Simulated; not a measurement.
## CeO2: deformation potentials from strained cells

Wanted: volume and shear deformation potentials of CeO2, with elastic constants from the same runs. The cell was relaxed beforehand at this level; its volume lies 0.5 % under that of the starting entry.

Main program and level: unnamed code; DFT PBEsol, scalar-relativistic, plane waves, PAW; PAW set soft_1.

## (1) Starting point

The structure is cubic, space group Fm-3m (No. 225). The conventional cell has a = 5.399 Å, b = 5.399 Å, c = 5.399 Å, α = 90.00°, β = 90.00°, γ = 90.00°. Nearest to Ce lie 8 O at 2.34 Å. Nearest to O lie 4 Ce at 2.34 Å. Farther neighbours and most contacts between anions are not listed.

## (2) Tighter thresholds

The runs that follow take small differences, which need a base closer to rest than an ordinary relaxation gives.

input.yaml reads:

```yaml
crystal:
  lattice:
    - [0.0, 2.6992711128, 2.6992711128]
    - [2.6992711128, 0.0, 2.6992711128]
    - [2.6992711128, 2.6992711128, 0.0]
  atoms:
    - { symbol: Ce, position: [0.0, 0.0, 0.0] }
    - { symbol: O, position: [0.25, 0.25, 0.25] }
    - { symbol: O, position: [0.75, 0.75, 0.75] }
kpoints:
  mp_grid: { grid: [8, 8, 8] }
hamiltonian:
  xc: pbesol
  pseudopotentials: { kind: paw, paw: { folder: soft_1 }, xc_functional: pbe }
scf:
  occupations: { method: fixed }
output:
  forces: true
  stress: true
  eigenvalues: true
basis:
  ecutwfc: 600.0
relax:
  adjacent_minimum: "off"
  f_tol: 0.001
  max_steps: 60
  cell: { stress_tol: 0.01 }
```

Command:

```
$ dft run input.yaml --threads 8 --pin off --max-ram 16384MiB --backend cpu --events-out ev --progress --plain --runs-dir out
```

Numbers of over 12 decimals in the logs are rounded to 6 here.

Output:

```text
Engine: dft, aarch64-unknown-linux-gnu
Pseudopotentials: kind: paw
Pseudopotential: Ce, paw, valence charge 12, recommended cutoff 420 eV (normal), soft_1/Ce.paw
Pseudopotential: O, paw, valence charge 6, recommended cutoff 420 eV (normal), soft_1/O.paw
Functional definition: PBEsol
  exchange = pbesol_x
  correlation = pbesol_c
Crystal: 3 atoms, lattice volume = 39.334 Å³
[...]
F+E_penalty+E_count = -7612.12688042 eV   max|allowed force component| = 1.156e-17 eV/Å   (the final SCF, on the basis selected at the relaxed cell)
  cell:  # Å, volume = 39.3341 Å³
    - [0.0, 2.6992711128, 2.6992711128]
    - [2.6992711128, 0.0, 2.6992711128]
    - [2.6992711128, 2.6992711128, 0.0]
  atoms:
    - { symbol: Ce, position: [0.0, 0.0, 0.0] }
    - { symbol: O, position: [0.25, 0.25, 0.25] }
    - { symbol: O, position: [0.75, 0.75, 0.75] }
[key lines of the parts left out:]
SCF converged after 5 iterations
Free energy (F): -7612.126880 eV
Fermi energy:    10.783033 eV
P = ⅓ Tr σ = -0.0062 GPa (-0.062 kbar)
```

The job ended after 1 s (8 threads of Arm Neoverse V2, shared host; peak memory 0.4 GiB).

Little changed from the start: no atom moved by 0.005 Å and no cell edge by 0.1 %.

This step gave:

- free energy: -7612.1269 eV
- pressure: -0.006226 GPa
- energy per atom: -2537.3756 eV
- volume per atom: 13.11 Å³/atom
- VBM k: 0, 0.25, -0.25
- CBM k: 0, 0, -0.5
- gap on the ground-state mesh: 1.968 eV
- direct gap on the ground-state mesh: 2.080 eV

## (3) Curvature at the band edges

Central differences along 13 directions give the curvature at each extremum. Two step lengths are used, which the caption names.

input.yaml, the sections that differ from step 2:

```yaml
scf:
  occupations: { method: gaussian, width: 0.01 }
  n_extra_bands: 9
output:
  eigenvalues: true
  eigenstates:
    kpoints:
      - [0.0, 0.0, -0.5]
      - [0.0, 0.003436819, -0.496563181]
      - [0.003436819, 0.0, -0.496563181]
      - [0.003436819, 0.003436819, -0.5]
      - [0.002430198, 0.002430198, -0.495139604]
      - [-0.002430198, 0.002430198, -0.5]
      - [0.002430198, 0.004860396, -0.497569802]
      - [-0.002430198, 0.0, -0.497569802]
      [... 151 more points cut here ...]
checkpoint:
  read: start.run
  write: ck
  compress: false
  write_wavefunctions: false
  write_every: 100000
# crystal, kpoints, hamiltonian, basis: as in step 2
# relax: removed
```

Output:

```text
Warning: checkpoint.read: basis.xc_grid differs: saved 2, current 1 (points along each axis for each point of the dense box; where the key is left out runs that use forces, runs that use the stress, dielectric runs by a finite field, finite-displacement phonons, runs of phonons.displacement_patterns under a GGA or a meta-GGA, phonons by method: dfpt, dielectric runs by the response, runs on support functions, runs on [...]
[...]
--- Band table (eV; the first three rows and the last of 29) ---
  k-point 0: bands = [... 8 lower, 6.8084, 10.1371, 10.1371, 10.1371, 13.0814, 13.0814, 13.0814, 13.3600, ... 5 higher]
  k-point 1: bands = [... 8 lower, 7.2164, 9.9915, 10.0789, 10.0789, 13.0654, 13.0654, 13.0829, 13.3796, ... 5 higher]
  k-point 2: bands = [... 8 lower, 8.1714, 9.7365, 9.9737, 9.9737, 13.0146, 13.0146, 13.0864, 13.2787, ... 5 higher]
  k-point 28: bands = [... 8 lower, 9.6999, 9.6999, 10.0171, 10.0792, 12.8266, 12.9539, 12.9539, 13.2011, ... 5 higher]
[key lines of the parts left out:]
SCF converged after 2 iterations
Free energy (F): -7612.126895 eV
Fermi energy:    11.767307 eV
```

It took 1.2 s on 8 threads; peak memory 0.39 GiB; 7.5 s of CPU time.

Numbers from this step:

| Item | Value |
| --- | --- |
| gap | 1.957 eV |
| least direct gap at the extrema | 2.052 eV |

Principal masses from central differences at 0.008 and 0.03 1/Å; none where several bands meet, where no mass tensor could be fitted or where the gap at the point is too small for a parabola. Band extrema:

```tsv
band	point	k1	k2	k3	valleys in the zone	degeneracy	E - E_VBM (eV)	direct gap there (eV)	m1 (m_e)	m2 (m_e)	m3 (m_e)	DOS mass of one valley (m_e)	conductivity mass (m_e)	non-parabolicity (1/eV)
conduction	L	0	0	-0.5	4	1	1.957	2.786	1.3	10.6	10.6	5.28	3.13	-
conduction	X	0	-0.5	-0.5	3	1	1.986	2.649	2.45	2.45	8.99	3.78	3.23	-
valence	Γ-K 0.72	0	0.2692	-0.2692	12	1	0	2.052	1.07	1.27	1.96	1.39	1.35	-
```

The refined gap is 1.957 eV, 11 meV under the value on the ground-state mesh, which misses an extremum. Spin–orbit coupling is left out, and with these heavy atoms it can move the edges and change the masses.

## (4) Strained cell: uniform, +0.5 %

Uniform scaling of the cell gives the volume potentials and the stiffness against it.

The cell differs from the one that the last finished run ended in (a 3.817 → 3.836 Å, b 3.817 → 3.836 Å, c 3.817 → 3.836 Å).

input.yaml reads:

```yaml
crystal:
  lattice:
    - [0.0, 2.7127674684, 2.7127674684]
    - [2.7127674684, 0.0, 2.7127674684]
    - [2.7127674684, 2.7127674684, 0.0]
  atoms:
    - { symbol: Ce, position: [0.0, 0.0, 0.0] }
    - { symbol: O, position: [0.25, 0.25, 0.25] }
    - { symbol: O, position: [0.75, 0.75, 0.75] }
kpoints:
  mp_grid: { grid: [6, 6, 6] }
hamiltonian:
  xc: pbesol
  pseudopotentials: { kind: paw, paw: { folder: soft_1 }, xc_functional: pbe }
scf:
  occupations: { method: gaussian, width: 0.01 }
  n_extra_bands: 6
output:
  forces: true
  stress: true
  eigenvalues: true
  eigenstates:
    kpoints:
      - [0.0, 0.5, 0.0]
      - [0.5, 0.0, 0.0]
      - [0.0, 0.0, 0.5]
      - [0.5, 0.5, 0.5]
      - [0.0, 0.5, 0.5]
      - [0.5, 0.0, 0.5]
      - [0.5, 0.5, 0.0]
      - [0.0, -0.26915498, 0.26915498]
      - [-0.26915498, 0.0, 0.26915498]
      - [-0.26915498, 0.26915498, 0.0]
      - [-0.26915498, 0.46169004, -0.26915498]
      - [-0.26915498, -0.26915498, 0.46169004]
      - [0.46169004, -0.26915498, -0.26915498]
  write_potential: true
  volumetric_format: npy
basis:
  ecutwfc: 600.0
```

Output:

```text
[...]
Crystal: 3 atoms, lattice volume = 39.927 Å³
Basis set: ecut = 600 eV, 1363 PW (Γ), exchange–correlation on 64×64×64 points (8 copies of the dense FFT grid, shifted against one another)
Bands: 18, of which v1, the nominal top of the filled ones, is band 12 counted from 1 (11 counted from 0)
Symmetry: 48 space group operations
[...]
k-points: 16 of 216
[...]
k-point 0: bands = [... 8 lower, 6.6576, 9.9220, 9.9220, 9.9220, 12.7834, 12.7834, 12.7834, 13.0501, ... 2 higher]
  k-point 1: bands = [... 8 lower, 7.3290, 9.6876, 9.8274, 9.8274, 12.7556, 12.7556, 12.7858, 13.0813, ... 2 higher]
  k-point 2: bands = [... 8 lower, 8.6045, 9.4167, 9.7221, 9.7221, 12.6826, 12.6826, 12.7403, 12.7905, ... 2 higher]
  k-point 15: bands = [... 8 lower, 9.3931, 9.5845, 9.7854, 9.8885, 12.5587, 12.6388, 12.6407, 12.8003, ... 2 higher]
[key lines of the parts left out:]
SCF converged after 7 iterations
Free energy (F): -7612.121647 eV
Fermi energy:    11.447081 eV
P = ⅓ Tr σ = -2.7800 GPa (-27.800 kbar)
```

The job ended after 0.62 s (8 threads; peak memory 0.37 GiB; 2.9 s of CPU time).

From the run's Fermi level; bands 1 to 12 are filled. Levels at the listed points:

```tsv
k1	k2	k3	band 10 (eV)	band 11 (eV)	band 12 (eV)	band 13 (eV)	band 14 (eV)	band 15 (eV)
0	0.5	0	-2.14	-1.711	-1.711	1.02	1.203	1.203
0.5	0	0	-2.14	-1.711	-1.711	1.02	1.203	1.203
0	0	0.5	-2.14	-1.711	-1.711	1.02	1.203	1.203
0.5	0.5	0.5	-2.14	-1.711	-1.711	1.02	1.203	1.203
0	0.5	0.5	-1.703	-1.703	-1.528	1.048	1.164	1.164
0.5	0	0.5	-1.703	-1.703	-1.528	1.048	1.164	1.164
0.5	0.5	0	-1.703	-1.703	-1.528	1.048	1.164	1.164
0	-0.2692	0.2692	-2.246	-2.217	-0.8952	1.111	1.255	1.351
-0.2692	0	0.2692	-2.246	-2.217	-0.8952	1.111	1.255	1.351
-0.2692	0.2692	0	-2.246	-2.217	-0.8952	1.111	1.255	1.351
-0.2692	0.4617	-0.2692	-2.246	-2.217	-0.8952	1.111	1.255	1.351
-0.2692	-0.2692	0.4617	-2.246	-2.217	-0.8952	1.111	1.255	1.351
0.4617	-0.2692	-0.2692	-2.246	-2.217	-0.8952	1.111	1.255	1.351
```

The pressure is -2.78 GPa.

The run ends at a pressure of -2.78 GPa.

## (5) Strained cell: uniform, -0.5 %

The opposite sign, so that central differences cancel the even orders.

The cell differs from the one that the last finished run ended in (a 3.836 → 3.798 Å, b 3.836 → 3.798 Å, c 3.836 → 3.798 Å).

input.yaml, as its differences from that of step 4:

```diff
@@ -2,5 +2,5 @@
   lattice:
-    - [0.0, 2.7127674684, 2.7127674684]
-    - [2.7127674684, 0.0, 2.7127674684]
-    - [2.7127674684, 2.7127674684, 0.0]
+    - [0.0, 2.6857747572, 2.6857747572]
+    - [2.6857747572, 0.0, 2.6857747572]
+    - [2.6857747572, 2.6857747572, 0.0]
   atoms:
```

Output:

```text
[...]
Crystal: 3 atoms, lattice volume = 38.747 Å³
Basis set: ecut = 600 eV, 1291 PW (Γ), exchange–correlation on 64×64×64 points (8 copies of the dense FFT grid, shifted against one another)
Bands: 18, of which v1, the nominal top of the filled ones, is band 12 counted from 1 (11 counted from 0)
Symmetry: 48 space group operations
[...]
k-points: 16 of 216
[...]
k-point 0: bands = [... 8 lower, 6.9618, 10.3561, 10.3561, 10.3561, 13.3858, 13.3858, 13.3858, 13.6767, ... 2 higher]
  k-point 1: bands = [... 8 lower, 7.6758, 10.1222, 10.2610, 10.2610, 13.3545, 13.3545, 13.3884, 13.7072, ... 2 higher]
  k-point 2: bands = [... 8 lower, 9.0232, 9.8678, 10.1694, 10.1694, 13.2766, 13.2766, 13.3373, 13.3936, ... 2 higher]
  k-point 15: bands = [... 8 lower, 9.8720, 10.0234, 10.2055, 10.3134, 13.1409, 13.2305, 13.2321, 13.4056, ... 2 higher]
[key lines of the parts left out:]
SCF converged after 7 iterations
Free energy (F): -7612.121513 eV
Fermi energy:    11.975941 eV
P = ⅓ Tr σ = 2.9744 GPa (29.744 kbar)
```

Wall time 0.58 s (8 threads); peak memory 0.36 GiB; 2.6 s of CPU time.

From the run's Fermi level; bands 1 to 12 are filled. Levels at the listed points:

```tsv
k1	k2	k3	band 10 (eV)	band 11 (eV)	band 12 (eV)	band 13 (eV)	band 14 (eV)	band 15 (eV)
0	0.5	0	-2.219	-1.776	-1.776	1.066	1.268	1.268
0.5	0	0	-2.219	-1.776	-1.776	1.066	1.268	1.268
0	0	0.5	-2.219	-1.776	-1.776	1.066	1.268	1.268
0.5	0.5	0.5	-2.219	-1.776	-1.776	1.066	1.268	1.268
0	0.5	0.5	-1.815	-1.815	-1.628	1.097	1.226	1.226
0.5	0	0.5	-1.815	-1.815	-1.628	1.097	1.226	1.226
0.5	0.5	0	-1.815	-1.815	-1.628	1.097	1.226	1.226
0	-0.2692	0.2692	-2.336	-2.334	-0.9333	1.164	1.323	1.422
-0.2692	0	0.2692	-2.336	-2.334	-0.9333	1.164	1.323	1.422
-0.2692	0.2692	0	-2.336	-2.334	-0.9333	1.164	1.323	1.422
-0.2692	0.4617	-0.2692	-2.336	-2.334	-0.9333	1.164	1.323	1.422
-0.2692	-0.2692	0.4617	-2.336	-2.334	-0.9333	1.164	1.323	1.422
0.4617	-0.2692	-0.2692	-2.336	-2.334	-0.9333	1.164	1.323	1.422
```

The pressure is 2.97 GPa.

The run ends at a pressure of 2.97 GPa.

## (6) Strained cell: along z, +0.5 %

A stretch along z lowers the symmetry: it can split degenerate edges and shift valleys on the z axis against those on x and y.

The cell differs from the one that the last finished run ended in (a 3.798 → 3.827 Å, b 3.798 → 3.827 Å, c 3.798 → 3.817 Å).

input.yaml, as its differences from that of step 5:

```diff
@@ -2,5 +2,5 @@
   lattice:
-    - [0.0, 2.6857747572, 2.6857747572]
-    - [2.6857747572, 0.0, 2.6857747572]
-    - [2.6857747572, 2.6857747572, 0.0]
+    - [0.0, 2.6992711128, 2.7127674684]
+    - [2.6992711128, 0.0, 2.7127674684]
+    - [2.6992711128, 2.6992711128, 0.0]
   atoms:
```

Output:

```text
[...]
Crystal: 3 atoms, lattice volume = 39.531 Å³
Basis set: ecut = 600 eV, 1363 PW (Γ), exchange–correlation on 64×64×64 points (8 copies of the dense FFT grid, shifted against one another)
Bands: 18, of which v1, the nominal top of the filled ones, is band 12 counted from 1 (11 counted from 0)
Symmetry: 16 space group operations
[...]
k-points: 30 of 216
[...]
k-point 0: bands = [... 8 lower, 6.7634, 10.0417, 10.0772, 10.0772, 12.9808, 12.9819, 12.9819, 13.2561, ... 2 higher]
  k-point 1: bands = [... 8 lower, 7.4434, 9.8297, 9.9632, 9.9791, 12.9525, 12.9529, 12.9840, 13.2871, ... 2 higher]
  k-point 2: bands = [... 8 lower, 8.7422, 9.5651, 9.8681, 9.8709, 12.8767, 12.8794, 12.9368, 12.9889, ... 2 higher]
  k-point 29: bands = [... 8 lower, 9.4858, 9.8940, 9.8940, 10.0318, 12.6883, 12.8044, 12.8044, 12.9791, ... 2 higher]
[key lines of the parts left out:]
SCF converged after 7 iterations
Free energy (F): -7612.125780 eV
Fermi energy:    11.627895 eV
P = ⅓ Tr σ = -0.9514 GPa (-9.514 kbar)
```

Elapsed: 0.73 s, on 8 threads; peak memory 0.39 GiB; 3.7 s of CPU time.

From the run's Fermi level; bands 1 to 12 are filled. Levels at the listed points:

```tsv
k1	k2	k3	band 10 (eV)	band 11 (eV)	band 12 (eV)	band 13 (eV)	band 14 (eV)	band 15 (eV)
0	0.5	0	-2.173	-1.747	-1.731	1.028	1.216	1.22
0.5	0	0	-2.173	-1.747	-1.731	1.028	1.216	1.22
0	0	0.5	-2.173	-1.747	-1.731	1.028	1.216	1.22
0.5	0.5	0.5	-2.173	-1.747	-1.731	1.028	1.216	1.22
0	0.5	0.5	-1.788	-1.718	-1.553	1.056	1.177	1.179
0.5	0	0.5	-1.788	-1.718	-1.553	1.056	1.177	1.179
0.5	0.5	0	-1.734	-1.734	-1.596	1.06	1.177	1.177
0	-0.2692	0.2692	-2.281	-2.252	-0.9114	1.122	1.27	1.367
-0.2692	0	0.2692	-2.281	-2.252	-0.9114	1.122	1.27	1.367
-0.2692	0.2692	0	-2.284	-2.283	-0.9205	1.121	1.272	1.368
-0.2692	0.4617	-0.2692	-2.281	-2.252	-0.9114	1.122	1.27	1.367
-0.2692	-0.2692	0.4617	-2.284	-2.283	-0.9205	1.121	1.272	1.368
0.4617	-0.2692	-0.2692	-2.281	-2.252	-0.9114	1.122	1.27	1.367
```

At this level the gap is 2.06 eV on the k-mesh of the self-consistent run, which can miss the band edges.

## (7) Strained cell: along z, -0.5 %

The opposite sign, so that central differences cancel the even orders.

The cell differs from the one that the last finished run ended in (a 3.827 → 3.808 Å, b 3.827 → 3.808 Å, γ 59.8 → 60.2°).

input.yaml, as its differences from that of step 6:

```diff
@@ -2,4 +2,4 @@
   lattice:
-    - [0.0, 2.6992711128, 2.7127674684]
-    - [2.6992711128, 0.0, 2.7127674684]
+    - [0.0, 2.6992711128, 2.6857747572]
+    - [2.6992711128, 0.0, 2.6857747572]
     - [2.6992711128, 2.6992711128, 0.0]
```

Output:

```text
[...]
Crystal: 3 atoms, lattice volume = 39.137 Å³
Basis set: ecut = 600 eV, 1323 PW (Γ), exchange–correlation on 64×64×64 points (8 copies of the dense FFT grid, shifted against one another)
Bands: 18, of which v1, the nominal top of the filled ones, is band 12 counted from 1 (11 counted from 0)
Symmetry: 16 space group operations
[...]
k-points: 30 of 216
[...]
k-point 0: bands = [... 8 lower, 6.8623, 10.1979, 10.1979, 10.2343, 13.1820, 13.1820, 13.1832, 13.4650, ... 2 higher]
  k-point 1: bands = [... 8 lower, 7.5590, 9.9746, 10.1062, 10.1250, 13.1521, 13.1525, 13.1849, 13.4957, ... 2 higher]
  k-point 2: bands = [... 8 lower, 8.8817, 9.7154, 10.0172, 10.0201, 13.0747, 13.0774, 13.1358, 13.1899, ... 2 higher]
  k-point 29: bands = [... 8 lower, 9.6777, 10.0077, 10.0077, 10.2332, 12.8747, 13.0035, 13.0035, 13.1838, ... 2 higher]
[key lines of the parts left out:]
SCF converged after 7 iterations
Free energy (F): -7612.125780 eV
Fermi energy:    11.803068 eV
P = ⅓ Tr σ = 0.9656 GPa (9.656 kbar)
```

It took 0.73 s on 8 threads; peak memory 0.39 GiB.

From the run's Fermi level; bands 1 to 12 are filled. Levels at the listed points:

```tsv
k1	k2	k3	band 10 (eV)	band 11 (eV)	band 12 (eV)	band 13 (eV)	band 14 (eV)	band 15 (eV)
0	0.5	0	-2.198	-1.768	-1.751	1.045	1.238	1.242
0.5	0	0	-2.198	-1.768	-1.751	1.045	1.238	1.242
0	0	0.5	-2.198	-1.768	-1.751	1.045	1.238	1.242
0.5	0.5	0.5	-2.198	-1.768	-1.751	1.045	1.238	1.242
0	0.5	0.5	-1.812	-1.74	-1.614	1.076	1.198	1.2
0.5	0	0.5	-1.812	-1.74	-1.614	1.076	1.198	1.2
0.5	0.5	0	-1.795	-1.795	-1.57	1.072	1.2	1.2
0	-0.2692	0.2692	-2.312	-2.31	-0.9292	1.14	1.295	1.392
-0.2692	0	0.2692	-2.312	-2.31	-0.9292	1.14	1.295	1.392
-0.2692	0.2692	0	-2.308	-2.279	-0.9198	1.141	1.293	1.391
-0.2692	0.4617	-0.2692	-2.312	-2.31	-0.9292	1.14	1.295	1.392
-0.2692	-0.2692	0.4617	-2.308	-2.279	-0.9198	1.141	1.293	1.391
0.4617	-0.2692	-0.2692	-2.312	-2.31	-0.9292	1.14	1.295	1.392
```

The run ends at a pressure of 0.97 GPa.

## (8) Strained cell: shear along [111], +0.5 %

A shear along [111] gives the trigonal potential and C44. The ions follow it, since the sublattices can shift against each other.

The cell differs from the one that the last finished run ended in (a 3.808 → 3.837 Å, b 3.808 → 3.837 Å, c 3.817 → 3.837 Å, α 59.9 → 59.3°, β 59.9 → 59.3°, γ 60.2 → 59.3°).

input.yaml, as its differences from that of step 7:

```diff
@@ -2,5 +2,5 @@
   lattice:
-    - [0.0, 2.6992711128, 2.6857747572]
-    - [2.6992711128, 0.0, 2.6857747572]
-    - [2.6992711128, 2.6992711128, 0.0]
+    - [0.0269927111, 2.7127674684, 2.7127674684]
+    - [2.7127674684, 0.0269927111, 2.7127674684]
+    - [2.7127674684, 2.7127674684, 0.0269927111]
   atoms:
@@ -40 +40,5 @@
   ecutwfc: 600.0
+relax:
+  adjacent_minimum: "off"
+  f_tol: 0.002
+  max_steps: 30
```

Output:

```text
[...]
k-point 31: bands = [... 8 lower, 9.4099, 9.5421, 9.9445, 9.9445, 12.7468, 12.9416, 12.9416, 13.1052, ... 2 higher]
--- Relaxed structure (3 steps of the walk, 3 accepted, 0 SCFs on fresh bases) ---
  F+E_penalty+E_count = -7612.12471671 eV   max|allowed force component| = 1.554e-6 eV/Å
  atoms:
    - { symbol: Ce, position: [0, 0, 0] }
    - { symbol: O, position: [0.249747, 0.249747, 0.249747] }
    - { symbol: O, position: [0.750253, 0.750253, 0.750253] }
[key lines of the parts left out:]
SCF converged after 5 iterations
Free energy (F): -7612.124717 eV
Fermi energy:    11.710259 eV
P = ⅓ Tr σ = 0.0481 GPa (0.481 kbar)
```

Wall time 1.4 s (8 threads); peak memory 0.41 GiB; 8.2 s of CPU time.

From the run's Fermi level; bands 1 to 12 are filled. Levels at the listed points:

```tsv
k1	k2	k3	band 10 (eV)	band 11 (eV)	band 12 (eV)	band 13 (eV)	band 14 (eV)	band 15 (eV)
0	0.5	0	-2.186	-1.775	-1.696	1.046	1.237	1.239
0.5	0	0	-2.186	-1.775	-1.696	1.046	1.237	1.239
0	0	0.5	-2.186	-1.775	-1.696	1.046	1.237	1.239
0.5	0.5	0.5	-2.168	-1.766	-1.766	1.036	1.231	1.231
0	0.5	0.5	-1.806	-1.715	-1.576	1.073	1.193	1.198
0.5	0	0.5	-1.806	-1.715	-1.576	1.073	1.193	1.198
0.5	0.5	0	-1.806	-1.715	-1.576	1.073	1.193	1.198
0	-0.2692	0.2692	-2.312	-2.258	-0.9142	1.142	1.288	1.391
-0.2692	0	0.2692	-2.312	-2.258	-0.9142	1.142	1.288	1.391
-0.2692	0.2692	0	-2.312	-2.258	-0.9142	1.142	1.288	1.391
-0.2692	0.4617	-0.2692	-2.293	-2.268	-0.9174	1.135	1.29	1.382
-0.2692	-0.2692	0.4617	-2.293	-2.268	-0.9174	1.135	1.29	1.382
0.4617	-0.2692	-0.2692	-2.293	-2.268	-0.9174	1.135	1.29	1.382
```

(Part 1 of 2 ends here.)

[Launcher and loader lines and one remark on files are left out of these logs.]

[Logs are printed without paths, hosts, clocks, repeated set-up lines and the standing remarks that a program may print on its own settings, such as how far it seeks lower states.]

[Hosts, paths, dates, database ids (printed as entryN), source tags and the programs' standing remarks are cut or masked in the printed files.]
